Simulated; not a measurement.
# Angle-resolved view of monolayer GaS

How far below the vacuum do the levels of monolayer GaS lie, and where along the normal do they sit?

Method: DFT, PBEsol, plane-wave PAW, default files, scalar-relativistic, in the first sound run; inputs show where later runs differ.

## Step 1: Starting point

It takes space group P6_3/mmc (No. 194, hexagonal). Conventional cell: a = 3.585 Å, b = 3.585 Å, c = 15.500 Å, α = 90.00°, β = 90.00°, γ = 120.00°. Nearest to Ga lie 3 S at 2.34 Å and 1 Ga at 2.48 Å. Nearest to S lie 3 Ga at 2.34 Å. Farther neighbours and most contacts between anions are not listed.

## Step 2: The crystal that the slab is cut from

The crystal itself, as given and without relaxation, is the reference for what the surface changes.

Input file input.yaml:

```yaml
crystal:
  lattice:
    - [3.585, 0.0, 0.0]
    - [-1.7925, 3.1047010726, 0.0]
    - [0.0, 0.0, 15.5]
  atoms:
    - { symbol: Ga, position: [0.6666666667, 0.3333333333, 0.83] }
    - { symbol: Ga, position: [0.3333333333, 0.6666666667, 0.33] }
    - { symbol: Ga, position: [0.6666666667, 0.3333333333, 0.67] }
    - { symbol: Ga, position: [0.3333333333, 0.6666666667, 0.17] }
    - { symbol: S, position: [0.6666666667, 0.3333333333, 0.4] }
    - { symbol: S, position: [0.3333333333, 0.6666666667, 0.9] }
    - { symbol: S, position: [0.6666666667, 0.3333333333, 0.1] }
    - { symbol: S, position: [0.3333333333, 0.6666666667, 0.6] }
kpoints:
  mp_grid: { grid: [12, 12, 2] }
scf:
  occupations: { method: fermi_dirac, width: 0.02 }
  n_extra_bands: 12
hamiltonian:
  xc: pbesol
  pseudopotentials: { kind: paw }
output:
  forces: true
  stress: true
  efg: { contact_densities: true }
  dos:
    projected: true
    de: 0.05
    e_range: [-30, 12]
    nscf_kmesh: { grid: [12, 12, 4] }
```

Command:

```bash
$ dft run input.yaml --threads 4 --pin off --max-ram 10240MiB --backend cpu --events-out ev --progress --plain --runs-dir out
```

Numbers of over 12 decimals in the logs are rounded to 6 here.

Output:

```text
scf.n_extra_bands = 12 over 38 filled bands (N_el = 76.0): the run solves 50 bands
Engine: dft, aarch64-unknown-linux-gnu
Pseudopotentials: kind: paw
Pseudopotential: Ga, paw, valence charge 13, recommended cutoff 420 eV (normal), Ga.paw
Pseudopotential: S, paw, valence charge 6, recommended cutoff 420 eV (normal), S.paw
Functional definition: PBEsol
  exchange = pbesol_x
  correlation = pbesol_c
Crystal: 8 atoms, lattice volume = 172.520 Å³
Basis set: ecut = 420 eV, 3333 PW (Γ), exchange–correlation on 48×48×216 points (8 copies of the dense FFT grid, shifted against one another)
Bands: 50, of which v1, the nominal top of the filled ones, is band 38 counted from 1 (37 counted from 0)
Symmetry: 24 space group operations
Space group: P63/mmc (ITA 194), of the structure as read, at distance tolerance 5.6e-5 Å
k-points: 38 of 288
Non-local potential: Ga, projectors of the file, l = 0: 2, l = 1: 2, l = 2: 3, l = 3: 1
Non-local potential: S, projectors of the file, l = 0: 2, l = 1: 2, l = 2: 2
PAW form: soft (Blöchl's): semilocal exchange-correlation on the pseudo side does not see the compensation charge
PAW frozen core: Ga, regenerated for the run's functional, and the local potential with it (the file was generated under x = pbe(κ = 0.804, μ = 0.219515), c = pbe(β = 0.066725))
PAW frozen core: S, regenerated for the run's functional, and the local potential with it (the file was generated under x = pbe(κ = 0.804, μ = 0.219515), c = pbe(β = 0.066725))
PAW one-centre angular grid: Ga, 590 points (default); XC on 64 Gauss nodes
PAW one-centre angular grid: S, 110 points (default); XC on 64 Gauss nodes
Initial density: superposition of atomic densities (neutral atoms: chi_scale 0, normalization atom), corrected by the library's trained network
Initial wavefunctions: pseudopotential atomic-orbital guess
Functional: x = pbesol(κ = 0.804, μ = 0.123457), c = pbesol(β = 0.046)
SCF iter   1: F=—  HF=-18517.649294 eV  |F-HF|=—  |Δ(HF+E_count)|=         —  Δρ=5.11e-3  dr2=7.80e-2  ethr=1.77e-3  ⟨swp⟩=6.0  Hψ=7276  notcnv=0  defer=7
preconditioner: auto → Resta (q_TF=auto, 2.380 Å⁻¹)  ε∞=3.7  [insulator: Δε(μ)=1.399 eV  Ē_g=14.864 eV  σ=0.020 eV  W_gap=1.00  n_scr=52 (ndim 8)  ℏωp=24.6 eV  f_vac=0.035  D(μ)=0.00/eV (n_scr^D=0)  ε∞_Penn≈3.7]
SCF iter   2: F=—  HF=-18517.631390 eV  |F-HF|=—  |Δ(HF+E_count)|=   1.79e-2  Δρ=1.63e-3  dr2=5.69e-3  ethr=1.03e-4  ⟨swp⟩=2.6  Hψ=2873  notcnv=0  defer=286
SCF iter   3: F=—  HF=-18517.630546 eV  |F-HF|=—  |Δ(HF+E_count)|=   8.44e-4  Δρ=6.48e-4  dr2=8.58e-4  ethr=7.49e-6  ⟨swp⟩=2.0  Hψ=2085  notcnv=0  defer=286
SCF iter   4: F=—  HF=-18517.630582 eV  |F-HF|=—  |Δ(HF+E_count)|=   3.53e-5  Δρ=1.39e-4  dr2=2.98e-5  ethr=1.13e-6  ⟨swp⟩=2.7  Hψ=2798  notcnv=0  defer=286
SCF iter   5: F=—  HF=-18517.630650 eV  |F-HF|=—  |Δ(HF+E_count)|=   6.81e-5  Δρ=7.89e-5  dr2=1.19e-5  ethr=3.93e-8  ⟨swp⟩=2.0  Hψ=3058  notcnv=0  defer=286
SCF iter   6: F=—  HF=-18517.630642 eV  |F-HF|=—  |Δ(HF+E_count)|=   7.32e-6  Δρ=2.25e-5  dr2=7.26e-7  ethr=1.56e-8  ⟨swp⟩=2.0  Hψ=3058  notcnv=0  defer=286
SCF iter   7: F=-18517.630644 eV  HF=-18517.630644 eV  |F-HF|=6.82e-8  |Δ(HF+E_count)|=   1.18e-6  Δρ=3.79e-6  dr2=3.03e-8  ethr=1.32e-10  ⟨swp⟩=9.8  Hψ=8931  notcnv=0
SCF 1 converged in 7 iterations: F = -18517.630644 eV  dr2 = 3.03e-8
  greatest PAW one-centre occupation: 0.995 electrons in one spin orbital (limit 2), on the Ga atom at site 2 (counted from 0), in its partial waves of l = 2
NSCF: frozen V_eff on 57 k-points
SCF converged after 7 iterations
Free energy (F): -18517.630644 eV
Harris-Foulkes:  -18517.630644 eV  (|F-HF|=6.82e-8)
Internal energy: -18517.630644 eV  (E = F + TS)
E sigma→0 (E₀):  -18517.630644 eV
Fermi energy:    6.983769 eV
--- Per-component energies (eV) ---
  E_band       = -323.620228
  E_kinetic    = 887.134278
  E_local      = -9996.312238  (includes V_loc(G=0)·N_el)
  E_nonlocal   = 1820.576333
  E_hartree    = 4606.304209
  E_xc         = -656.687243
  E_vxc        = -579.452498  (∫ρ·V_xc dr)
  E_paw        = -10136.572461  (= ΣΔE_a)
  E_vpaw       = -1668.171957  (= ΣTr[D̂ρ^β])
  E_aug_tail   = -0.000447  (compensation charges beyond the density's cutoff)
  E_ewald      = -5045.772784
  E_core_change = 3.699709  (= ΣΔE_core)
  E_smearing   = -0.000000  (= −TS)
  E_closure    = 0.000000  (closes the sum)
  Σ components = -18517.630644   (vs F -18517.630644, Δ=0.00e0)
--- Forces (eV/Å), atoms counted from 1 ---
  atom   1  Ga    -0.00000000     0.00000000    -0.21153964
  atom   2  Ga    -0.00000000    -0.00000000    -0.21153964
  atom   3  Ga    -0.00000000     0.00000000     0.21153964
  atom   4  Ga     0.00000000    -0.00000000     0.21153964
  atom   5  S      0.00000000     0.00000000    -0.10957990
  atom   6  S      0.00000000    -0.00000000    -0.10957990
  atom   7  S      0.00000000     0.00000000     0.10957990
  atom   8  S     -0.00000000    -0.00000000     0.10957990
  max |Σ_I F_I| component: 6.94e-17 eV/Å
--- Stress (GPa, compression-positive) ---
       -0.710147       0.000000       0.000000
        0.000000      -0.710147       0.000000
        0.000000       0.000000      -1.138248
  P = ⅓ Tr σ = -0.8528 GPa (-8.528 kbar)
--- PAW observables at the nuclei: V_zz in 10²¹ V/m², potentials from the cell's mean, atoms counted from 1 ---
  atom   1  Ga V_zz =    -7.245659   η = 0.0000   by run symmetry: allowed
            electrostatic potential = -4128.975331 V   contact ρ = 187048.274926 e/Å³
  atom   2  Ga V_zz =    -7.245659   η = 0.0000   by run symmetry: allowed
            electrostatic potential = -4128.975331 V   contact ρ = 187048.274926 e/Å³
  atom   3  Ga V_zz =    -7.245659   η = 0.0000   by run symmetry: allowed
            electrostatic potential = -4128.975331 V   contact ρ = 187048.274926 e/Å³
  atom   4  Ga V_zz =    -7.245659   η = 0.0000   by run symmetry: allowed
            electrostatic potential = -4128.975331 V   contact ρ = 187048.274926 e/Å³
  atom   5  S  V_zz =    -5.601662   η = 0.0000   by run symmetry: allowed
            electrostatic potential = -1632.286274 V   contact ρ = 19702.586446 e/Å³
  atom   6  S  V_zz =    -5.601662   η = 0.0000   by run symmetry: allowed
            electrostatic potential = -1632.286274 V   contact ρ = 19702.586446 e/Å³
  atom   7  S  V_zz =    -5.601662   η = 0.0000   by run symmetry: allowed
            electrostatic potential = -1632.286274 V   contact ρ = 19702.586446 e/Å³
  atom   8  S  V_zz =    -5.601662   η = 0.0000   by run symmetry: allowed
            electrostatic potential = -1632.286274 V   contact ρ = 19702.586446 e/Å³
--- Band table (eV; the first three rows and the last of 38) ---
  k-point 0: bands = [... 34 lower, 4.7653, 4.8324, 4.8324, 6.2619, 7.7977, 8.5157, 8.9760, 9.1902, ... 8 higher]
  k-point 1: bands = [... 34 lower, 4.8019, 4.8019, 5.5077, 5.5077, 8.2568, 8.2568, 9.0640, 9.0640, ... 8 higher]
  k-point 2: bands = [... 34 lower, 4.6285, 4.7359, 5.0135, 6.2182, 8.2637, 8.8470, 9.3700, 9.5789, ... 8 higher]
  k-point 37: bands = [... 34 lower, 3.6883, 3.6883, 4.4127, 4.4127, 8.1577, 8.1577, 9.2581, 9.2581, ... 8 higher]
```

Run time: 12 s. Hardware: 4 threads of Arm Neoverse V1, shared host; peak memory 0.69 GiB.

Reading the cycles: dr2 is the Hartree energy of the density residual (eV), the measure of convergence; HF is the Harris–Foulkes estimate of the energy, which meets the free energy F at convergence.

This step gave:

| Item | Value |
| --- | --- |
| free energy | -18517.6306 eV |
| Fermi energy | 6.984 eV |
| symmetry operations | 24 |
| pressure | -0.8528 GPa |
| gap on the k-mesh | 1.463 eV |
| zero of energy | valence-band maximum |
| share of occupied states in no projected shell | 0.0032 of the occupied states in the window |

Recipe: projected DOS times atomic cross section and asymmetry factor (linear light, 10° from the polarisation), occupied states only, Fermi edge at 300 K, a Lorentzian width of 0.2 eV growing by 0.03 eV per eV of binding energy, and a resolution of 0.2 eV. Curves are cut 10 eV under the photon energy, above any shell that the free atom's threshold puts out of reach, or at the lower edge of the window: 11.2 eV at 21.2 eV, 16.6 eV at 100 eV, 16.6 eV at 150 eV, 16.6 eV at 1486.7 eV and 16.6 eV at 5414.7 eV. Matrix elements of the solid and inelastic losses aren't modelled, nor non-dipole terms, which matter above 3 keV.

Share of each shell in the spectrum's area (%), by photon energy:

| shell | 21.2 eV | 100 eV | 150 eV | 1486.7 eV | 5414.7 eV |
| --- | --- | --- | --- | --- | --- |
| Ga 4s | 0.2 | 0.9 | 0.7 | 4.8 | 23.8 |
| Ga 4p | 9.4 | 0.2 | 0.3 | 2.4 | 4.4 |
| Ga 3d | 0.0 | 84.7 | 89.1 | 74.7 | 30.7 |
| S 3s | 0.0 | 4.1 | 2.9 | 12.0 | 36.9 |
| S 3p | 90.5 | 10.1 | 7.1 | 6.0 | 4.2 |

Cross sections used, in Mb an electron:

| shell | 21.2 eV | 100 eV | 150 eV | 1486.7 eV | 5414.7 eV |
| --- | --- | --- | --- | --- | --- |
| Ga 4s | 0.0091 | 0.038 | 0.022 | 5.8e-4 | 4.1e-5 |
| Ga 4p | 0.35 | 0.0097 | 0.0076 | 2.1e-4 | 6.6e-6 |
| Ga 3d | - | 0.81 | 0.57 | 0.0015 | 1.1e-5 |
| S 3s | - | 0.12 | 0.067 | 9.8e-4 | 4.3e-5 |
| S 3p | 1.1 | 0.13 | 0.071 | 2.5e-4 | 3.5e-6 |

## Step 3: Relaxation

System of this step: GaS. The cell holds 4 atoms: 2 S and 2 Ga. Cell: a = 3.585 Å, b = 3.585 Å, c = 19.650 Å, α = 90.0°, β = 90.0°, γ = 120.0°. It derives from GaS. How the cell was made: sheets cut from a layered crystal; 1 sheet. Regions: L1, 1 atom (1 S); L2, 1 atom (1 Ga); L3, 1 atom (1 Ga); rest, 1 atom (1 S). Vacuum lies along c.

The cut or typed positions aren't at rest, and spectra shift with geometry, so the relaxation comes first. A dispersion term is on.

Input file input.yaml:

```yaml
crystal:
  lattice:
    - [3.585, 0.0, 0.0]
    - [-1.7925, 3.104701073, 0.0]
    - [0.0, 0.0, 19.65]
  atoms:
    - { symbol: S, position: [0.666666667, 0.333333333, 0.618320611] }
    - { symbol: Ga, position: [0.333333333, 0.666666667, 0.563104326] }
    - { symbol: Ga, position: [0.333333333, 0.666666667, 0.436895674] }
    - { symbol: S, position: [0.666666667, 0.333333333, 0.381679389] }
kpoints:
  mp_grid: { grid: [6, 6, 1] }
scf:
  occupations: { method: fermi_dirac, width: 0.02 }
  n_extra_bands: 8
hamiltonian:
  xc: pbesol
  pseudopotentials: { kind: paw }
  dispersion: d3bj
output:
  forces: true
  write_potential: true
  volumetric_format: []
relax:
  f_tol: 0.03
  max_steps: 45
```

Output:

```text
[...]
Crystal: 4 atoms, lattice volume = 218.711 Å³
Basis set: ecut = 420 eV, 4187 PW (Γ), exchange–correlation on 48×48×270 points (8 copies of the dense FFT grid, shifted against one another)
Bands: 27, of which v1, the nominal top of the filled ones, is band 19 counted from 1 (18 counted from 0)
Symmetry: 12 space group operations
[...]
k-points: 7 of 36 (time reversal used)
[...]
SCF iter   1: F=—  HF=-9259.492096 eV  |F-HF|=—  |Δ(HF+E_count)|=         —  Δρ=3.37e-3  dr2=4.93e-2  ethr=1.77e-3  ⟨swp⟩=6.9  Hψ=981  notcnv=0
[...]
SCF iter   6: F=-9259.479969 eV  HF=-9259.479968 eV  |F-HF|=5.87e-7  |Δ(HF+E_count)|=   4.20e-6  Δρ=1.34e-5  dr2=3.57e-7  ethr=1.72e-8  ⟨swp⟩=9.1  Hψ=1487  notcnv=0
SCF 1 converged in 6 iterations: F = -9259.479969 eV  dr2 = 3.57e-7
[...]
relax step   1: F+E_penalty+E_count = -9259.47996862 eV  Δ(F+E_penalty+E_count) = +0.000e0 eV  max|allowed force component| = 2.390e-1 eV/Å  Δτ_max = 0.0000 Å  (6 SCF iters, dr2 threshold 2.25e-5 eV, accepted)
[...]
iter 1 solved again at ethr=1.07e-5 eV; its pass at ethr=3.10e-3 eV (dr2=4.08e-3 eV) is discarded
[...]
SCF iter   5: F=-9259.491705 eV  HF=-9259.491706 eV  |F-HF|=8.35e-7  |Δ(HF+E_count)|=   1.05e-6  Δρ=2.68e-5  dr2=1.07e-6  ethr=9.39e-9  ⟨swp⟩=11.0  Hψ=1662  notcnv=0
SCF 2 converged in 5 iterations: F = -9259.491705 eV  dr2 = 1.07e-6
relax step   2: F+E_penalty+E_count = -9259.49170533 eV  Δ(F+E_penalty+E_count) = -1.174e-2 eV  max|allowed force component| = 4.796e-3 eV/Å  Δτ_max = 0.0392 Å  (5 SCF iters, dr2 threshold 3.57e-6 eV, accepted)
[...]
SCF iter   3: F=-9259.491706 eV  HF=-9259.491706 eV  |F-HF|=4.10e-8  |Δ(HF+E_count)|=   4.22e-8  Δρ=6.27e-6  dr2=7.96e-8  ethr=2.63e-10  ⟨swp⟩=9.3  Hψ=1271  notcnv=0
SCF 3 converged in 3 iterations: F = -9259.491706 eV  dr2 = 7.96e-8
[...]
relax step   3: F+E_penalty+E_count = -9259.49170605 eV  Δ(F+E_penalty+E_count) = -7.154e-7 eV  max|allowed force component| = 4.636e-3 eV/Å  Δτ_max = 0.0000 Å  (3 SCF iters, accepted)
NSCF: frozen V_eff on 7 k-points
the band table was solved once a step of the walk had ended and its energy, with any forces and stress, was formed, with the checks that follow a solve (1290 applications of the Hamiltonian). They found nothing against the state; the energy, forces and stress were not computed again (output.eigenvalues in the input reference)
SCF converged after 3 iterations
Free energy (F): -9259.491706 eV
[...]
Internal energy: -9259.491706 eV  (E = F + TS)
E sigma→0 (E₀):  -9259.491706 eV
Fermi energy:    -0.363655 eV
[...]
--- Forces (eV/Å), atoms counted from 1 ---
  atom   1  S      0.00000000    -0.00000000    -0.00445149
  atom   2  Ga    -0.00000000     0.00000000     0.00463551
  atom   3  Ga    -0.00000000     0.00000000    -0.00463551
  atom   4  S      0.00000000    -0.00000000     0.00445149
  max |Σ_I F_I| component: 1.48e-16 eV/Å
--- Band table (eV; the first three rows and the last of 7) ---
  k-point 0: bands = [... 15 lower, -2.4764, -2.3698, -2.3698, -1.6809, 0.9622, 1.9471, 3.6809, 3.6809, ... 4 higher]
  k-point 1: bands = [... 15 lower, -3.6901, -2.8838, -2.7314, -1.5717, 1.9549, 2.1946, 3.6142, 4.1336, ... 4 higher]
  k-point 2: bands = [... 15 lower, -3.7449, -3.5363, -3.3233, -2.0326, 1.0588, 1.6034, 3.5546, 3.5997, ... 4 higher]
  k-point 6: bands = [... 15 lower, -5.4553, -3.8436, -3.1674, -2.9914, 1.0744, 2.3879, 3.4106, 4.1945, ... 4 higher]
--- Relaxed structure (3 steps of the walk, 3 accepted, 0 SCFs on fresh bases) ---
  F+E_penalty+E_count = -9259.49170605 eV   max|allowed force component| = 4.636e-3 eV/Å
  atoms:
    - { symbol: S, position: [0.666667, 0.333333, 0.616324] }
    - { symbol: Ga, position: [0.333333, 0.666667, 0.561708] }
    - { symbol: Ga, position: [0.333333, 0.666667, 0.438292] }
    - { symbol: S, position: [0.666667, 0.333333, 0.383676] }
```

It took 3.6 s on 4 threads; peak memory 0.47 GiB.

Relaxation path:

| step | energy less that of the first step (eV) | largest force component (eV/Å) |
| --- | --- | --- |
| 1 | 0.0000 | 0.2390 |
| 2 | -0.0117 | 0.0048 |
| 3 | -0.0117 | 0.0046 |

Forces are held to the 12 operations that the run works with; a distortion that breaks them can't arise in this run.

The atoms that moved most (Å):

| atom | dx | dy | dz | length |
| --- | --- | --- | --- | --- |
| S1 | 0.000 | 0.000 | -0.039 | 0.039 |
| S4 | 0.000 | 0.000 | 0.039 | 0.039 |
| Ga3 | 0.000 | 0.000 | 0.027 | 0.027 |
| Ga2 | 0.000 | 0.000 | -0.027 | 0.027 |

Final coordinates:

```cif
data_structure
_symmetry_space_group_name_H-M 'P 1'
_symmetry_Int_Tables_number 1
_cell_length_a 3.5850
_cell_length_b 3.5850
_cell_length_c 19.6500
_cell_angle_alpha 90.000
_cell_angle_beta 90.000
_cell_angle_gamma 120.000
_cell_volume 218.71
loop_
_atom_site_label
_atom_site_type_symbol
_atom_site_fract_x
_atom_site_fract_y
_atom_site_fract_z
_atom_site_occupancy
S1 S 0.66667 0.33333 0.61632 1
Ga2 Ga 0.33333 0.66667 0.56171 1
Ga3 Ga 0.33333 0.66667 0.43829 1
S4 S 0.66667 0.33333 0.38368 1
```

A gap read on the k-mesh alone can miss the band edges.

Numbers from this step:

```yaml
free_energy: -9259.4917 eV
fermi_energy: -0.3637 eV
symmetry_operations: 12
gap_on_the_k_mesh: 2.402 eV
ionisation_potential_upper_face: 6.223 eV
upper_vacuum_level_less_the_lowest_empty_level_kohn_sham_affinity: 3.821 eV
ionisation_potential_lower_face: 6.223 eV
```

The relaxation ends 2.9 meV an atom lower, with a largest force component of 0.0046 eV/Å.

(Continued in part 2 of 3.)

[Logs are printed without paths, hosts, clocks, repeated set-up lines and the standing remarks that a program may print on its own settings, such as how far it seeks lower states.]

[Hosts, paths, dates, database ids (printed as entryN), source tags and the programs' standing remarks are cut or masked in the printed files.]

[Maps of the electrostatic potential energy from the program leave out the sawtooth potential of an applied field or a dipole correction, so their vacuum need not be flat; work functions include it.]
